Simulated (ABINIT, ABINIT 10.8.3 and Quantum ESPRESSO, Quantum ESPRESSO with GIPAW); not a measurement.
# Shieldings in HfO2 in space group Fm-3m from a nuclear dipole's orbital moment

Aim: the absolute shielding of each site of HfO2 in space group Fm-3m by linear response (GIPAW) and by the converse method, at several levels, with their costs.

Method: DFT, plane-wave PAW; levels as the steps name them, in ABINIT 10.8.3 and Quantum ESPRESSO with GIPAW.

## (1) Starting point

It takes space group Fm-3m (No. 225, cubic). Conventional cell: a = 5.115 Å, b = 5.115 Å, c = 5.115 Å, α = 90.00°, β = 90.00°, γ = 90.00°. Hf has 8 O at 2.21 Å nearest. Nearest to O lie 4 Hf at 2.21 Å. Farther neighbours and most contacts between anions are not listed.

Coordinates:

```cif
data_structure
_symmetry_space_group_name_H-M 'Fm-3m'
_symmetry_Int_Tables_number 225
_cell_length_a 5.1150
_cell_length_b 5.1150
_cell_length_c 5.1150
_cell_angle_alpha 90.000
_cell_angle_beta 90.000
_cell_angle_gamma 90.000
_cell_volume 133.82
loop_
_atom_site_label
_atom_site_type_symbol
_atom_site_symmetry_multiplicity
_atom_site_Wyckoff_symbol
_atom_site_fract_x
_atom_site_fract_y
_atom_site_fract_z
_atom_site_occupancy
Hf1 Hf 4 a 0.00000 0.00000 0.00000 1
O1 O 8 c 0.25000 0.25000 0.75000 1
```

## (2) GIPAW: ground state

The first road is linear response to a uniform field, which keeps the symmetry and yields every site at once.

A patched development version of Quantum ESPRESSO; PAW files made with ld1.x from the pslibrary 1.0.0 recipes.

The input, run_scf.py:

```python
from ase import Atoms
from ase.calculators.espresso import Espresso, EspressoProfile

atoms = Atoms(
    ['Hf', 'O', 'O'],
    cell=[
        [0.00000000, 2.55750000, 2.55750000],
        [2.55750000, 0.00000000, 2.55750000],
        [2.55750000, 2.55750000, 0.00000000],
    ],
    scaled_positions=[
        [0.00000000, 0.00000000, 0.00000000],
        [0.75000000, 0.75000000, 0.75000000],
        [0.25000000, 0.25000000, 0.25000000],
    ],
    pbc=True,
)
atoms.calc = Espresso(
    profile=EspressoProfile(command='mpirun -np 8 pw.x -nk 8', pseudo_dir='./'),
    pseudopotentials={
        'Hf': 'Hf.pbe-spn-kjpaw_psl.1.0.0-gipaw.UPF',
        'O': 'O.pbe-n-kjpaw_psl.1.0.0-gipaw.UPF',
    },
    input_data={
        'control': {'calculation': 'scf', 'prefix': 'x', 'outdir': './tmp/'},
        'system': {'ecutwfc': 55, 'ecutrho': 330, 'nbnd': 14},
        'electrons': {'conv_thr': 1.0e-10, 'mixing_beta': 0.7, 'electron_maxstep': 100},
    },
    kpts=(8, 8, 8),
    koffset=(0, 0, 0),
)
print('energy', atoms.get_potential_energy(), 'eV')
```

ASE writes espresso.pwi from it and starts pw.x; the output below is espresso.pwo.

The input, espresso.pwi:

```
&CONTROL
   calculation      = 'scf'
   outdir           = './tmp/'
   prefix           = 'x'
   pseudo_dir       = './'
/
&SYSTEM
   nbnd             = 14
   ecutwfc          = 55
   ecutrho          = 330
   ntyp             = 2
   nat              = 3
   ibrav            = 0
/
&ELECTRONS
   electron_maxstep = 100
   conv_thr         = 1e-10
   mixing_beta      = 0.7
/
&IONS
/
&CELL
/
&FCP
/
&RISM
/
ATOMIC_SPECIES
Hf 178.49 Hf.pbe-spn-kjpaw_psl.1.0.0-gipaw.UPF
O 15.999 O.pbe-n-kjpaw_psl.1.0.0-gipaw.UPF

K_POINTS automatic
8 8 8  0 0 0

CELL_PARAMETERS angstrom
0.00000000000000 2.55750000000000 2.55750000000000
2.55750000000000 0.00000000000000 2.55750000000000
2.55750000000000 2.55750000000000 0.00000000000000

ATOMIC_POSITIONS angstrom
Hf 0.0000000000 0.0000000000 0.0000000000  
O 3.8362500000 3.8362500000 3.8362500000  
O 1.2787500000 1.2787500000 1.2787500000
```

The run is started by

```
$ python run_scf.py
```

Numbers of over 12 decimals in the logs are rounded to 6 here.

The program printed:

```text
Warning: card &CELL ignored
Warning: card &FCP ignored
Warning: card &RISM ignored

     using ibrav=0 with symmetry is DISCOURAGED, use correct ibrav instead

     bravais-lattice index     =            0
     lattice parameter (alat)  =       6.8349  a.u.
     unit-cell volume          =     225.7738 (a.u.)^3
     number of atoms/cell      =            3
     number of atomic types    =            2
     number of electrons       =        24.00
     number of Kohn-Sham states=           14
     kinetic-energy cutoff     =      55.0000  Ry
     charge density cutoff     =     330.0000  Ry
     scf convergence threshold =      1.0E-10
     mixing beta               =       0.7000
     number of iterations used =            8  plain     mixing
     Exchange-correlation= SLA-PW-PBX-PBC
                           (   1   4   3   4   0   0   0)
[...]
Hf               12.00   178.49000     Hf( 1.00)
     O                 6.00    15.99900     O ( 1.00)

     48 Sym. Ops., with inversion, found
[...]
number of k points=    29
[...]
Dense  grid:    22995 G-vectors     FFT dimensions: (  40,  40,  40)

     Smooth grid:    12387 G-vectors     FFT dimensions: (  36,  36,  36)

     Initial potential from superposition of free atoms

     starting charge      23.9981, renormalised to      24.0000
     Starting wfcs are   18 randomized atomic wfcs

     Self-consistent Calculation

     iteration #  1     ecut=    55.00 Ry     beta= 0.70
     Davidson diagonalization with overlap
     ethr =  1.00E-02,  avg # of iterations =  2.0

     total energy              =    -779.33781153 Ry
     estimated scf accuracy    <       1.22056459 Ry

     iteration #  2     ecut=    55.00 Ry     beta= 0.70
     Davidson diagonalization with overlap
     ethr =  5.09E-03,  avg # of iterations =  5.7

     total energy              =    -779.67915300 Ry
     estimated scf accuracy    <       1.85720134 Ry

     iteration #  3     ecut=    55.00 Ry     beta= 0.70
     Davidson diagonalization with overlap
     ethr =  5.09E-03,  avg # of iterations =  2.0

     total energy              =    -779.83008996 Ry
     estimated scf accuracy    <       0.19479495 Ry

[...]
total energy              =    -780.03300844 Ry
[...]
iteration # 37     ecut=    55.00 Ry     beta= 0.70
     Davidson diagonalization with overlap
     ethr =  1.08E-12,  avg # of iterations =  3.4

     total energy              =    -780.03300844 Ry
     estimated scf accuracy    <          4.5E-10 Ry

     iteration # 38     ecut=    55.00 Ry     beta= 0.70
     Davidson diagonalization with overlap
     ethr =  1.08E-12,  avg # of iterations =  5.1

     The highest empty levels of an scf can be off by 1 eV or more

     End of self-consistent calculation
     [one-electron energies left out]

     highest occupied, lowest unoccupied level (ev):    11.8459   15.7118

!    total energy              =    -780.03300844 Ry
     total all-electron energy =    -30458.488699 Ry
     estimated scf accuracy    <          9.7E-11 Ry

     The total energy is the sum of the following terms:
     one-electron contribution =     -23.94279968 Ry
     hartree contribution      =      28.25551067 Ry
     xc contribution           =     -56.51436807 Ry
     ewald contribution        =    -134.46672623 Ry
     one-center paw contrib.   =    -593.36462513 Ry

     convergence has been achieved in  38 iterations
[...]
JOB DONE.
```

Run time: 26 s. Hardware: 8 MPI ranks of Arm Neoverse N1, shared host; peak memory 0.72 GiB.

## (3) GIPAW: response

The input, nmr.in:

```
&inputgipaw
  job = 'nmr'
  prefix = 'x'
  tmp_dir = './tmp/'
  restart_mode = 'from_scratch'
  verbosity = 'low'
  q_gipaw = 0.01
  spline_ps = .true.
  conv_threshold = 1.0d-11
  use_nmr_macroscopic_shape = .false.
  pawproj(1) = .true.
  pawproj(2) = .true.
/
```

The run is started by

```
$ mpirun -np 8 gipaw.x -in nmr.in > nmr.out
```

The program printed:

```text
[banner, memory and clock lines left out]
[a note of our patched build left out]

     Parallelizing q-star over 1 images

     IMPORTANT: XC functional enforced from input :
     Exchange-correlation= PBE
                           (   1   4   3   4   0   0   0)
     Any further DFT definition will be discarded
     Please, verify this is what you really want

[...]
projs nearly linearly dependent: l=0  n1,n2= 1, 2  s=  0.99147778
[...]
alpha_pv=    122.3522 eV

     spline_ps is .false., expect some extrapolation errors

     q-space interpolation up to    66.00 Rydberg

     GIPAW job: nmr
     NMR macroscopic correction: no
[...]
Computing the magnetic susceptibility     isolve=0    ethr=  0.1000E-10
     Starting from scratch
     k-point #    1 of    29      pool #  1    cpu time:       0.8
[...]
End of magnetic susceptibility calculation

     f-sum rule (1st term):
           -25.0926         -0.0000         -0.0000
            -0.0000        -25.0926         -0.0000
            -0.0000         -0.0000        -25.0926

     f-sum rule (2nd term):
            -0.4572         -0.0000         -0.0000
            -0.0000         -0.4572         -0.0000
            -0.0000         -0.0000         -0.4572

     f-sum rule (should be   -25.5498):
           -25.5498         -0.0000         -0.0000
            -0.0000        -25.5498         -0.0000
            -0.0000         -0.0000        -25.5498

[... susceptibilities left out ...]
     Contributions to the NMR chemical shifts: -------------------------------

     Macroscopic shape contribution in ppm:                    0.00
             0.0000          0.0000          0.0000
             0.0000          0.0000          0.0000
             0.0000          0.0000          0.0000

     Core contribution in ppm:

     Atom  1  Hf  pos: (  0.000000  0.000000  0.000000)  core sigma:        8993.60
     Atom  2  O   pos: (  1.060660  1.060660  1.060660)  core sigma:         271.07
     Atom  3  O   pos: (  0.353553  0.353553  0.353553)  core sigma:         271.07

     Bare contribution in ppm:

     Atom  1  Hf  pos: (  0.000000  0.000000  0.000000)  bare sigma:          31.50
[...]
Atom  2  O   pos: (  1.060660  1.060660  1.060660)  bare sigma:         -43.52
[...]
Atom  3  O   pos: (  0.353553  0.353553  0.353553)  bare sigma:         -43.52
[...]
Diamagnetic contribution in ppm:

     Atom  1  Hf  pos: (  0.000000  0.000000  0.000000)  dia sigma:         -46.93
[...]
Atom  2  O   pos: (  1.060660  1.060660  1.060660)  dia sigma:          17.52
[...]
Atom  3  O   pos: (  0.353553  0.353553  0.353553)  dia sigma:          17.52
[...]
Paramagnetic contribution in ppm:

     Atom  1  Hf  pos: (  0.000000  0.000000  0.000000)  para sigma:       -6456.62
[...]
Atom  2  O   pos: (  1.060660  1.060660  1.060660)  para sigma:        -165.92
[...]
Atom  3  O   pos: (  0.353553  0.353553  0.353553)  para sigma:        -165.92
[...]
Paramagnetic US occ-occ contribution in ppm:

     Atom  1  Hf  pos: (  0.000000  0.000000  0.000000)  para_oo sigma:         -15.85
[...]
Atom  2  O   pos: (  1.060660  1.060660  1.060660)  para_oo sigma:          -0.34
[...]
Atom  3  O   pos: (  0.353553  0.353553  0.353553)  para_oo sigma:          -0.34
[...]
Paramagnetic US L_R Q_R contribution in ppm:

     Atom  1  Hf  pos: (  0.000000  0.000000  0.000000)  para_lq sigma:        2824.41
[...]
Atom  2  O   pos: (  1.060660  1.060660  1.060660)  para_lq sigma:        -210.35
[...]
Atom  3  O   pos: (  0.353553  0.353553  0.353553)  para_lq sigma:        -210.35
[...]
Total NMR chemical shifts in ppm: ---------------------------------------
     (adopting the Simpson convention for anisotropy and asymmetry)-----------

     Atom  1  Hf  pos: (  0.000000  0.000000  0.000000)  Total sigma:        5330.11
[...]
Hf      1    anisotropy:     -0.00    eta:    0.0000
[...]
Atom  2  O   pos: (  1.060660  1.060660  1.060660)  Total sigma:        -131.54
[...]
O       2    anisotropy:      0.00    eta:    0.0000
[...]
Atom  3  O   pos: (  0.353553  0.353553  0.353553)  Total sigma:        -131.54
[...]
```

Wall time 2 min (8 MPI ranks); peak memory 0.48 GiB; 16 min of CPU time.

[end of part 1 of 2]

[Banner, clock, file and dataset-listing lines were taken out of the logs.]

[Logs are printed without paths, hosts, clocks, repeated set-up lines and the standing remarks that a program may print on its own settings, such as how far it seeks lower states.]

[Hosts, paths, dates, database ids (printed as entryN), source tags and the programs' standing remarks are cut or masked in the printed files.]

[This study's Quantum ESPRESSO runs used a patched development version (8.0dev).]
